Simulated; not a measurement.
# SrMn2As2: parallel and opposed starts, part 2 of 2

Does SrMn2As2 prefer parallel or opposed moments?

Plane-wave spin-polarised DFT; first run at LDA; each input names its own settings.

So far, largest site moment (μB): step 2 (run 1 (ferro ++)) 2.56; step 3 (run 2 (antiferro +−)) 3.07; step 4 (run 3 (antiferro q=(0,1/2,0) +−−+)) 3.03; step 5 (start 4: antiferro q=(0,0,1/2) +−+−) 2.59.

In doubt: couplings from runs with rigid moments are approximate, which bears on exchange couplings and what follows from them.

**6. Order 5, typed as antiferro q=(0,1/2,1/2) +−−+**

Level of this step: LDA; plane-wave spin-polarised DFT, collinear, default PAW files, self-consistent single point.

A self-consistent run from these starting moments shows which magnetic state they lead to.

This order needs a doubled cell of 10 atoms.

This run holds the same structure in another cell (b 4.076 → 8.153 Å, c 14.703 → 8.406 Å, α 90.0 → 61.0°, β 90.0 → 104.0°).

Input file input.yaml:

```yaml
crystal:
  lattice:
    - [4.0763099881, 0.0, 0.0]
    - [-4.0763099882, 7.0603760068, 0.0]
    - [-2.0381549941, 3.5301880034, 7.351467]
  atoms:
    - { symbol: Sr, position: [0.0, 0.0, 0.0] }
    - { symbol: Sr, position: [0.0, 0.5, 0.0] }
    - { symbol: Mn, position: [0.66666667, 0.972825165, 0.387683], spin: 3.5 }
    - { symbol: Mn, position: [0.66666667, 0.472825165, 0.387683], spin: -3.5 }
    - { symbol: Mn, position: [0.33333333, 0.027174835, 0.612317], spin: -3.5 }
    - { symbol: Mn, position: [0.33333333, 0.527174835, 0.612317], spin: 3.5 }
    - { symbol: As, position: [0.66666667, 0.807688165, 0.717957] }
    - { symbol: As, position: [0.66666667, 0.307688165, 0.717957] }
    - { symbol: As, position: [0.33333333, 0.192311835, 0.282043] }
    - { symbol: As, position: [0.33333333, 0.692311835, 0.282043] }
magnetization:
  spin_polarized: true
kpoints:
  mp_grid: { grid: [12, 12, 12] }
hamiltonian:
  xc: lda
scf:
  occupations: { method: fermi_dirac, width: 0.15 }
  lower_state_search: "off"
checkpoint:
  write: ground.run
  compress: false
  write_wavefunctions: false
  write_every: 100000
```

Command:

```sh
dft run input.yaml --threads 4 --pin off --max-ram 8192MiB --backend cpu --events-out ev --progress --plain --runs-dir out
```

Numbers of over 12 decimals in the logs are rounded to 6 here.

What it wrote:

```text
[...]
Crystal: 10 atoms, lattice volume = 211.577 Å³
Basis set: ecut = 420 eV, 4117 PW (Γ)
Bands: 95, of which v1, the nominal top of the filled ones, is band 70 counted from 1 (69 counted from 0)
Symmetry: 4 space group operations
[...]
k-points: 476 of 1728
[...]
Starting moments: Σ|m| = 14 μB on 4 of 10 sites
[...]
Free energy (F): -41352.437636 eV
[...]
Internal energy: -41351.932259 eV  (E = F + TS)
E sigma→0 (E₀):  -41352.184947 eV
Entropy (-TS):   -0.505377 eV (-50.538 meV/atom)
Fermi energy:    10.580916 eV
[...]
[key lines of the parts left out:]
SCF converged after 15 iterations
Magnetization: 0.0000 μB (70.0000 up, 70.0000 down)
```

Run time: 3.8 min. Hardware: 4 threads of Arm Neoverse V1, shared host; peak memory 6.9 GiB.

The run ends antiferromagnetic, with moments up to 3.04 μB, 39.4 meV an atom below the first run in free energy.

**7. Order 6, typed as antiferro q=(0,0,1/2) +−−+**

This order needs a doubled cell of 10 atoms.

input.yaml, the sections that differ from step 6:

```yaml
crystal:
  lattice:
    - [4.0763099881, 0.0, 0.0]
    - [-2.0381549941, 3.5301880034, 0.0]
    - [0.0, 0.0, 14.702934]
  atoms:
    - { symbol: Sr, position: [0.0, 0.0, 0.0] }
    - { symbol: Sr, position: [0.0, 0.0, 0.5] }
    - { symbol: Mn, position: [0.66666667, 0.33333333, 0.1938415], spin: 3.5 }
    - { symbol: Mn, position: [0.66666667, 0.33333333, 0.6938415], spin: -3.5 }
    - { symbol: Mn, position: [0.33333333, 0.66666667, 0.3061585], spin: -3.5 }
    - { symbol: Mn, position: [0.33333333, 0.66666667, 0.8061585], spin: 3.5 }
    - { symbol: As, position: [0.66666667, 0.33333333, 0.3589785] }
    - { symbol: As, position: [0.66666667, 0.33333333, 0.8589785] }
    - { symbol: As, position: [0.33333333, 0.66666667, 0.1410215] }
    - { symbol: As, position: [0.33333333, 0.66666667, 0.6410215] }
kpoints:
  mp_grid: { grid: [12, 12, 3] }
# magnetization, hamiltonian, scf, checkpoint: as in step 6
```

What it wrote:

```text
[...]
Crystal: 10 atoms, lattice volume = 211.577 Å³
Basis set: ecut = 420 eV, 4129 PW (Γ)
Bands: 95, of which v1, the nominal top of the filled ones, is band 70 counted from 1 (69 counted from 0)
Symmetry: 12 space group operations
[...]
k-points: 50 of 432
[...]
Starting moments: Σ|m| = 14 μB on 4 of 10 sites
[...]
Per-site moments (μB) at R_I (Å): [(0.00302497, 1.293822), (-0.00302497, 1.293822), (3.074574, 1.001549), (-3.074574, 1.001549), (-3.074574, 1.001549), (3.074574, 1.001549), (0.015071, 1.001549), (-0.015071, 1.001549), (-0.015071, 1.001549), (0.015071, 1.001549)]
Free energy (F): -41352.700307 eV
[...]
Internal energy: -41352.276209 eV  (E = F + TS)
E sigma→0 (E₀):  -41352.488258 eV
Entropy (-TS):   -0.424098 eV (-42.410 meV/atom)
Fermi energy:    10.666743 eV
[...]
[key lines of the parts left out:]
SCF converged after 14 iterations
Magnetization: 0.0000 μB (70.0000 up, 70.0000 down)
```

Run time: 21 s. Hardware: 4 threads; peak memory 1.5 GiB; 76 s of CPU time.

The run ends antiferromagnetic, with moments up to 3.07 μB, 65.7 meV an atom below the first run in free energy.

**8. Ranking**

Lowest of the starts tried; no proof of the ground state. Ranking, by row:

| typed order | final state | order kept | energy over the lowest (meV an atom) | energy (meV a magnetic atom) | largest moment (μB) | net moment (μB a cell) | atoms |
| --- | --- | --- | --- | --- | --- | --- | --- |
| antiferro +- | antiferromagnetic | yes | 0 | 0 | 3.071 | 0 | 5 |
| antiferro q=(0,0,1/2) +--+ | antiferromagnetic | yes | 3.726 | 9.314 | 3.075 | 0 | 10 |
| antiferro q=(0,1/2,1/2) +--+ | antiferromagnetic | yes | 29.99 | 74.98 | 3.037 | 0 | 10 |
| antiferro q=(0,1/2,0) +--+ | antiferromagnetic | yes | 31.41 | 78.54 | 3.028 | 0 | 10 |
| antiferro q=(0,0,1/2) +-+- | antiferromagnetic | yes | 63.77 | 159.4 | 2.587 | 0 | 10 |
| ferro ++ | ferromagnetic | yes | 69.43 | 173.6 | 2.562 | 5.416 | 5 |

**9. Do the couplings give these energies?**

Couplings from a run on the lowest state (rigid moments), the nearest shells, then any above a tenth of the largest J:

| pair | distance (Å) | mean J (meV) | range within the shell (meV) |
| --- | --- | --- | --- |
| Mn–Mn | 2.88 | -33.8 | 0 |
| Mn–Mn | 4.08 | -3.66 | 0 |
| Mn–Mn | 4.99 | 0.146 | 0 |
| Mn–Mn | 6.17 | -0.496 | 0 |
| Mn–Mn | 6.44 | 0.321 | 0 |
| Mn–Mn | 7.06 | -0.115 | 0 |
| Mn–Mn | 7.35 | -0.257 | 0 |
| Mn–Mn | 7.39 | -0.799 | 0 |

With E = −Σ J e·e over ordered pairs, summed pair by pair out to 11.74 Å, the orders cost (meV a magnetic atom):

| typed order | self-consistent | from the couplings |
| --- | --- | --- |
| antiferro +- | 0.0 | 0.0 |
| antiferro q=(0,0,1/2) +--+ | 9.3 | 8.7 |
| antiferro q=(0,1/2,1/2) +--+ | 75.0 | 38.6 |
| antiferro q=(0,1/2,0) +--+ | 78.5 | 41.2 |
| antiferro q=(0,0,1/2) +-+- | 159.4 | 194.6 |
| ferro ++ | 173.6 | 204.9 |

**10. Summary of results**

| Quantity | Value |
| --- | --- |
| lowest state found | antiferromagnetic (typed antiferro +−) |
| largest site moment in that state | 3.07 μB |
| net moment a cell in that state | 0 μB |
| next state | antiferromagnetic, 9.31 meV a magnetic atom higher |

What this shows: Of the runs that finished, the antiferromagnetic state from the start «antiferro +−» lies lowest, with moments up to 3.07 μB, 9.3 meV a magnetic atom below the next, another antiferromagnetic state. The couplings rank the orders as the self-consistent runs do; the largest miss is 37.3 meV, on an order at 78.5 meV.

**Limits.** The k meshes of the cells are not all equivalent, which blurs small differences. Only free energies at a smearing of 0.15 eV are compared; with states at the Fermi level the differences shift at zero width. Only 6 distinct collinear end states were compared; further patterns, canted and longer-period orders are not in the ranking. Computed site moments are spin alone, inside a sphere; measured ones hold the orbital part as well. The cell is a computed entry of a database, at its computed volume; whether it is the phase that this substance takes at low temperature was not checked, so the results belong to this structure alone. The program's own search for lower states was off in the run that this rests on.

Comparison with the measured values:

| quantity | measured | LDA |
| --- | --- | --- |
| moment (Mn) (μB) | 3.6 | 3.07 (-14.7 %) |

Measured values from arxiv:1605.02052 (2016).

Verdict: The moment is off by -14.7 %. No cell relaxation is part of this session.

[Logs and program files are shortened in this print: banners, set-up blocks, solver, clock and traceback lines can be left out without a mark of their own.]

[Logs are printed without paths, hosts, clocks, repeated set-up lines and the standing remarks that a program may print on its own settings, such as how far it seeks lower states.]

[Hosts, paths, dates, database ids (printed as entryN), source tags and the programs' standing remarks are cut or masked in the printed files.]

[Where a cell is said to come from a database of computed structures, the database is the Materials Project.]
